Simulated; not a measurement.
# Angle-resolved view of the (100) face of PbF2 (slab Pb5F12), part 3 of 3

How far below the vacuum do the levels of the (100) face of PbF2 (slab Pb5F12) lie, and where along the normal do they sit?

DFT, PBE, plane-wave PAW, default files, scalar-relativistic (the session's first sound run).

So far, work function, upper face (eV): step 3 (relaxation) 8.14.

### 4. Bands by layer (continued)

Window up to 8.0 eV. Shell moments, by row:

| element | shell | occupied states an atom | centre of occupied part (eV) | rms width of occupied part (eV) | centre up to the window's top (eV) | rms width up to the window's top (eV) |
| --- | --- | --- | --- | --- | --- | --- |
| F | 2s | 1.92 | -20.65 | 2.372 | -19.67 | 5.51 |
| F | 2p | 5.58 | -2.606 | 1.48 | -2.181 | 2.345 |
| Pb | 6s | 1.801 | -5.174 | 3.562 | -4.537 | 3.981 |
| Pb | 6p | 0.9156 | -7.733 | 7.745 | 4.032 | 6.272 |
| Pb | 5d | 9.997 | -14.83 | 0.9938 | -14.82 | 1.032 |

Shapes are the site's partial DOS without matrix elements, which overweights lines from ligand s bands. Emission peaks, by row:

```csv
line,energy (eV),height (%)
F K,-6.4,8.129
F K,-1.95,100
F K,-0.45,22.28
"F K, E along x",-6.4,8.353
"F K, E along x",-2.05,106.5
"F K, E along x",-0.45,21.1
"F K, E along y",-6.4,8.353
"F K, E along y",-2.05,106.5
"F K, E along y",-0.45,21.1
"F K, E along z",-6.35,7.73
"F K, E along z",-3.1,60.75
"F K, E along z",-1.7,112.2
"F K, E along z",-0.45,24.5
```

Table of broadened DOS, unweighted empty DOS by E, zero at the Fermi level; read off at these points:

```
E (eV)  broadened DOS, unweighted empty DOS (states/eV/cell)
 -0.93                                                5.4e-5
 -0.62                                               0.00932
 -0.33                                                 0.293
 -0.03                                                  1.81
  0.17                                                  2.73
  0.28                                                  2.75
  0.47                                                  1.98
  0.78                                                 0.552
  1.07                                                0.0509
  1.38                                               0.00123
  1.68                                                     0
  1.98                                                     0
  2.17                                                     0
  2.48                                                     0
  2.77                                                     0
  3.08                                                     0
  3.38                                                7.1e-5
  3.67                                               0.00480
  3.98                                                0.0993
  4.28                                                 0.787
  4.47                                                  2.07
  4.78                                                  5.43
  5.08                                                  7.68
  5.38                                                  5.69
  5.67                                                  4.47
  5.97                                                  7.61
  6.17                                                  8.52
  6.28                                                  8.25
  6.47                                                  7.59
  6.78                                                  8.31
  7.08                                                  10.4
  7.38                                                  11.6
```

Recipe: projected DOS times atomic cross section and asymmetry factor (unpolarised light, 45° from the beam), occupied states only, Fermi edge at 300 K, a Lorentzian width of 0.2 eV growing by 0.05 eV per eV of binding energy, and a resolution of 0.15 eV. Each atom is damped by exp[−depth/(λ cos θ)], θ = 30° from the normal, λ from the universal curve. Curves are cut 10 eV under the photon energy, above any shell that the free atom's threshold puts out of reach, or at the lower edge of the window: 11.2 eV at 21.2 eV, 23.4 eV at 40.8 eV, 23.4 eV at 1486.7 eV, 23.4 eV at 8047.8 eV and 23.4 eV at 9251.7 eV. Matrix elements of the solid and inelastic losses aren't modelled, nor non-dipole terms, which matter above 3 keV.

How the area divides among the shells (%):

```
shell  21.2 eV  40.8 eV  1486.7 eV  8047.8 eV  9251.7 eV
 F 2s      0.0      1.6       13.1        6.6        6.5
 F 2p     96.6     34.3        4.3        0.4        0.4
Pb 6s      1.6      0.1        1.8        5.6        6.5
Pb 6p      1.8      0.2        0.5        1.5        1.6
Pb 5d      0.0     63.9       80.4       85.8       85.0
```

Cross sections used, in Mb an electron:

```csv
shell,21.2 eV,40.8 eV,1486.7 eV,8047.8 eV,9251.7 eV
F 2s,-,0.25,0.0014,1.2e-5,8.0e-6
F 2p,2.0,1.6,1.3e-4,2.1e-7,1.2e-7
Pb 6s,0.31,0.029,4.9e-4,2.6e-5,2.0e-5
Pb 6p,0.99,0.16,2.8e-4,1.3e-5,9.6e-6
Pb 5d,-,4.5,0.0037,6.5e-5,4.3e-5
```

Regions along c: top from 19.2 to 25.0 Å, middle from 12.2 to 15.7 Å.

States with weight above 0.08 nearest the zero at (½,0) of the zone, within the window kept, -7.7 to 0.6 eV (levels that the program groups as degenerate share a row):

| E (eV) | weight, total | weight, top | weight, middle |
| --- | --- | --- | --- |
| -1.70 | 1.00 | 0.00 | 0.84 |
| -1.68 | 1.00 | 0.00 | 0.82 |
| -1.63 | 2.00 | 0.38 | 0.33 |
| -1.33 | 1.00 | 0.49 | 0.00 |
| -1.33 | 1.00 | 0.49 | 0.00 |
| -0.49 | 1.00 | 0.01 | 0.29 |
| -0.41 | 1.00 | 0.01 | 0.31 |
| -0.24 | 1.00 | 0.00 | 0.87 |
| 0.60 | 1.00 | 0.35 | 0.00 |
| 0.60 | 1.00 | 0.35 | 0.00 |

States with weight above 0.08 nearest the zero at Γ of the zone, within the window kept, -7.7 to 0.6 eV (levels that the program groups as degenerate share a row):

| E (eV) | weight, total | weight, top | weight, middle |
| --- | --- | --- | --- |
| -1.81 | 2.00 | 0.34 | 1.11 |
| -1.75 | 2.00 | 0.78 | 0.06 |
| -1.73 | 2.00 | 0.54 | 0.45 |
| -1.65 | 1.00 | 0.13 | 0.15 |
| -1.51 | 1.00 | 0.33 | 0.01 |
| -1.49 | 1.00 | 0.31 | 0.04 |
| -1.43 | 1.00 | 0.45 | 0.03 |
| -1.37 | 1.00 | 0.42 | 0.05 |
| -1.02 | 1.00 | 0.08 | 0.17 |
| -0.56 | 1.00 | 0.02 | 0.49 |

The largest force component on a free atom is 0.015 eV/Å, so the atoms are at rest for these settings too. At the Fermi level the DOS is 4.25 states/eV a cell, and on the broadened curves F 2p holds 62 % of the total there.

### 5. With spin–orbit coupling

This step: DFT, PBE, plane-wave PAW, default files, with spin-orbit coupling.

Spin–orbit coupling splits and shifts levels of heavy atoms, so the bands are solved again with spinors.

input.yaml reads:

```yaml
crystal:
  lattice:
    - [4.1912481663, 0.0, 0.0]
    - [-4.1912481663, 4.1912481663, 0.0]
    - [0.0, 0.0, 27.8183]
  atoms:
    - { symbol: F, position: [0.5, 0.5, 0.7548863918] }
    - { symbol: F, position: [0.5, 1.0, 0.7548863918] }
    - { symbol: Pb, position: [1.0, 0.5, 0.7215064611] }
    - { symbol: F, position: [0.5, 1.0, 0.6621073539] }
    - { symbol: F, position: [0.5, 0.5, 0.6621073539] }
    - { symbol: Pb, position: [1.0, 1.0, 0.6081934599] }
    - { symbol: F, position: [0.5, 1.0, 0.553268172] }
    - { symbol: F, position: [0.5, 0.5, 0.553268172] }
    - { symbol: Pb, position: [1.0, 0.5, 0.5] }
    - { symbol: F, position: [0.5, 1.0, 0.446731828] }
    - { symbol: F, position: [0.5, 0.5, 0.446731828] }
    - { symbol: Pb, position: [1.0, 1.0, 0.3918065401] }
    - { symbol: F, position: [0.5, 0.5, 0.3378926461] }
    - { symbol: F, position: [0.5, 1.0, 0.3378926461] }
    - { symbol: Pb, position: [1.0, 0.5, 0.2784935389] }
    - { symbol: F, position: [0.5, 1.0, 0.2451136082] }
    - { symbol: F, position: [0.5, 0.5, 0.2451136082] }
kpoints:
  mp_grid: { grid: [12, 12, 1] }
  band_path:
    path:
      - [[0.5, 0.0, 0.0], [0.0, 0.0, 0.0], [0.0, 0.5, 0.0]]
      - [[0.5, 0.5, 0.0], [0.0, 0.0, 0.0], [0.5, -0.5, 0.0]]
    npoints: 15
scf:
  occupations: { method: fermi_dirac, width: 0.05 }
  n_extra_bands: 34
hamiltonian:
  xc: pbe
  pseudopotentials: { kind: paw_fr }
output:
  forces: true
  write_potential: true
  volumetric_format: []
  fatbands: true
magnetization:
  noncollinear: true
  spin_orbit: true
```

Started as:

```sh
dft run input.yaml --threads 4 --pin off --max-ram 14336MiB --backend cpu --events-out ev --progress --plain --runs-dir out
```

Numbers of over 12 decimals in the logs are rounded to 6 here.

Log:

```text
[...]
non-collinear run that drives no moment, with spin-orbit: no starting moment large enough to seed its density (crystal.atoms[].spin), no starting occupations that ask for one, no magnetisation constraint and no magnetic field, so the semilocal B_xc is pinned to zero
Crystal: 17 atoms, lattice volume = 488.672 Å³
Basis set: ecut = 420 eV, 9425 PW (Γ), exchange–correlation on 60×80×384 points (8 copies of the dense FFT grid, shifted against one another)
Bands: 188, of which v1, the nominal top of the filled ones, is band 154 counted from 1 (153 counted from 0)
Symmetry: 16 space group operations + 16 with time reversal
[...]
k-points: 28 of 144
Projection manifold: j_resolved (fully-relativistic pseudo-atomic orbitals)
[...]
SCF iter   1: F=—  HF=-69438.238116 eV  |F-HF|=—  |Δ(HF+E_count)|=         —  Δρ=8.45e-2  dr2=3.62e1  dr2_m=0.00e0 (ungated)  ethr=3.10e-3  |M|=0.00e0 ∫|m|=0.00e0 μB  |m|>n=0.0e0 m-floor=0.0e0 τ_xc=0.0e0  β_m=1.00  ⟨swp⟩=5.6  Hψ=12232  notcnv=0  defer=518
[...]
spin=Noncollinear: LDOS preconditioning applied to the charge; magnetization (m_x, m_y, m_z) channels mix plain (no charge-response kernel on spin).
SCF iter   2: F=—  HF=-69446.406420 eV  |F-HF|=—  |Δ(HF+E_count)|=    8.17e0  Δρ=1.71e-1  dr2=1.58e2  dr2_m=0.00e0 (ungated)  ethr=3.10e-3  |M|=0.00e0 ∫|m|=0.00e0 μB  |m|>n=0.0e0 m-floor=0.0e0 τ_xc=0.0e0  β_m=0.38  ⟨swp⟩=4.8  Hψ=6913  notcnv=0  defer=738  recentre
[...]
SCF iter  13: F=-69427.403391 eV  HF=-69427.403391 eV  |F-HF|=1.34e-7  |Δ(HF+E_count)|=   9.18e-7  Δρ=2.65e-6  dr2=3.62e-8  dr2_m=0.00e0 (ungated)  ethr=6.49e-11  |M|=0.00e0 ∫|m|=0.00e0 μB  |m|>n=0.0e0 m-floor=0.0e0 τ_xc=0.0e0  ⟨swp⟩=19.5  Hψ=27797  notcnv=0
SCF 1 converged in 13 iterations: F = -69427.403391 eV  dr2 = 3.62e-8
[...]
SCF converged after 13 iterations
Magnetization: |M| = 0.0000 μB,  M = (+0.0000, +0.0000, +0.0000) μB
Absolute magnetization: 0.0000 μB (∫|m|)
  site 0: m = (+0.0000, +0.0000, +0.0000) μB, |m| = 0.0000 μB  (R = 0.95 Å)
  site 1: m = (+0.0000, +0.0000, +0.0000) μB, |m| = 0.0000 μB  (R = 0.95 Å)
  site 2: m = (+0.0000, +0.0000, +0.0000) μB, |m| = 0.0000 μB  (R = 0.95 Å)
  site 3: m = (+0.0000, +0.0000, +0.0000) μB, |m| = 0.0000 μB  (R = 1.06 Å)
  site 4: m = (+0.0000, +0.0000, +0.0000) μB, |m| = 0.0000 μB  (R = 1.06 Å)
  site 5: m = (+0.0000, +0.0000, +0.0000) μB, |m| = 0.0000 μB  (R = 1.06 Å)
  site 6: m = (+0.0000, +0.0000, +0.0000) μB, |m| = 0.0000 μB  (R = 1.06 Å)
  site 7: m = (+0.0000, +0.0000, +0.0000) μB, |m| = 0.0000 μB  (R = 1.06 Å)
  site 8: m = (+0.0000, +0.0000, +0.0000) μB, |m| = 0.0000 μB  (R = 1.06 Å)
  site 9: m = (+0.0000, +0.0000, +0.0000) μB, |m| = 0.0000 μB  (R = 1.06 Å)
  site 10: m = (+0.0000, +0.0000, +0.0000) μB, |m| = 0.0000 μB  (R = 1.06 Å)
  site 11: m = (+0.0000, +0.0000, +0.0000) μB, |m| = 0.0000 μB  (R = 1.06 Å)
  site 12: m = (+0.0000, +0.0000, +0.0000) μB, |m| = 0.0000 μB  (R = 1.06 Å)
  site 13: m = (+0.0000, +0.0000, +0.0000) μB, |m| = 0.0000 μB  (R = 1.06 Å)
  site 14: m = (+0.0000, +0.0000, +0.0000) μB, |m| = 0.0000 μB  (R = 0.95 Å)
  site 15: m = (+0.0000, +0.0000, +0.0000) μB, |m| = 0.0000 μB  (R = 0.95 Å)
  site 16: m = (+0.0000, +0.0000, +0.0000) μB, |m| = 0.0000 μB  (R = 0.95 Å)
Free energy (F): -69427.403391 eV
[...]
Internal energy: -69427.368725 eV  (E = F + TS)
E sigma→0 (E₀):  -69427.386058 eV
Entropy (-TS):   -0.034666 eV (-2.039 meV/atom)
Fermi energy:    -0.708165 eV
[...]
--- Forces (eV/Å), atoms counted from 1 ---
  atom   1  F      0.00000000    -0.00000000    -0.02356164
  atom   2  F      0.00000000     0.00000000    -0.02356164
  atom   3  Pb     0.00000000     0.00000000     0.02263867
  atom   4  F      0.00000000     0.00000000     0.00464518
  atom   5  F      0.00000000     0.00000000     0.00464518
  atom   6  Pb    -0.00000000     0.00000000    -0.00746590
  atom   7  F      0.00000000    -0.00000000     0.13308457
  atom   8  F      0.00000000     0.00000000     0.13308457
  atom   9  Pb     0.00000000     0.00000000     0.00000000
  atom  10  F      0.00000000    -0.00000000    -0.13308457
  atom  11  F      0.00000000     0.00000000    -0.13308457
  atom  12  Pb    -0.00000000     0.00000000     0.00746590
  atom  13  F      0.00000000    -0.00000000    -0.00464518
  atom  14  F      0.00000000     0.00000000    -0.00464518
  atom  15  Pb     0.00000000     0.00000000    -0.02263867
  atom  16  F      0.00000000     0.00000000     0.02356164
  atom  17  F      0.00000000    -0.00000000     0.02356164
  max |Σ_I F_I| component: 5.90e-17 eV/Å
--- Band table (eV; the first three rows and the last of 28) ---
  k-point 0: bands = [... 150 lower, -2.0820, -2.0820, -1.7227, -1.7227, -1.2530, -1.2530, 3.1475, 3.1475, ... 30 higher]
  k-point 1: bands = [... 150 lower, -1.9440, -1.9440, -1.6276, -1.6276, -1.2140, -1.2140, 3.2381, 3.2381, ... 30 higher]
  k-point 2: bands = [... 150 lower, -1.6347, -1.6347, -1.4109, -1.4109, -1.1209, -1.1209, 3.4675, 3.4675, ... 30 higher]
  k-point 27: bands = [... 150 lower, -0.9418, -0.9418, -0.1158, -0.1158, -0.1144, -0.1144, 3.3027, 3.3027, ... 30 higher]
```

Run time: 25 min. Hardware: 4 threads of Arm Neoverse V1, shared host; peak memory 7.6 GiB.

This step gave:

- free energy: -69427.4034 eV
- energy at zero smearing: -69427.3861 eV
- smearing term TS: 0.03467 eV
- Fermi energy: -0.7082 eV
- work function, upper face: 8.122 eV
- work function, lower face: 8.122 eV

Electronic bands along the path, in eV, zero at the Fermi level; # counts the bands kept:

```csv
point,#65,#66,#67,#68,#69,#70,#71,#72
"(½,0)",-0.40,-0.40,-0.23,-0.23,0.59,0.59,0.59,0.59
0.47 of the way,-0.58,-0.58,-0.29,-0.29,-0.06,-0.06,-0.01,-0.01
Γ,-1.44,-1.44,-1.37,-1.37,-1.01,-1.01,-0.55,-0.55
0.53 of the way,-0.77,-0.77,-0.51,-0.51,-0.39,-0.39,-0.29,-0.29
"(0,½)",-0.38,-0.38,-0.31,-0.31,0.10,0.10,0.11,0.11
"jump to (½,½)",-0.38,-0.38,-0.31,-0.31,0.10,0.10,0.11,0.11
0.47 of the way,-0.41,-0.41,-0.28,-0.28,0.30,0.30,0.35,0.35
Γ,-1.44,-1.44,-1.37,-1.37,-1.01,-1.01,-0.55,-0.55
0.47 of the way,-0.88,-0.88,-0.64,-0.64,-0.49,-0.49,-0.33,-0.33
"(½,−½)",-0.38,-0.38,-0.31,-0.31,0.10,0.10,0.11,0.11
```

The two runs compared:

```
                      quantity  this run  base run  difference
work function, upper face (eV)    8.1217    8.1377     -0.0160
work function, lower face (eV)    8.1217    8.1377     -0.0160
```

Of the bands kept, 4 cross the Fermi level on this path (spinor bands, one electron each).

### 6. Results

```json
{
  "work function": "8.14 eV"
}
```

What this shows: The Fermi level of the (100) face of PbF2 (slab Pb5F12) lies 8.14 eV below the vacuum. Only the strongest levels a point were stored, too few to count surface states. At 21.2 eV the valence spectrum has its highest listed peaks within 10.8 eV at 1.9 eV (F 2p) and 3.1 eV (F 2p). At 1486.7 eV the valence spectrum has its highest listed peaks within 13 eV at 0.4 eV (mixed, Pb 6s leading), 1.9 eV (F 2p), 3.1 eV (F 2p) and 6.4 eV (Pb 6s), and the deeper Pb 5d line at 14.8 eV is higher still (without the spin–orbit splitting that a measurement shows). The shell named is the one with most of the intensity, cross sections included, not always the one with most states there. With spin-orbit coupling on, the work function stays within 0.02 eV. Semilocal functionals put filled localised shells such as Pb 5d too near the top of the filled states.

[Logs are printed without paths, hosts, clocks, repeated set-up lines and the standing remarks that a program may print on its own settings, such as how far it seeks lower states.]

[Hosts, paths, dates, database ids (printed as entryN), source tags and the programs' standing remarks are cut or masked in the printed files.]

[Maps of the electrostatic potential energy from the program leave out the sawtooth potential of an applied field or a dipole correction, so their vacuum need not be flat; work functions include it.]
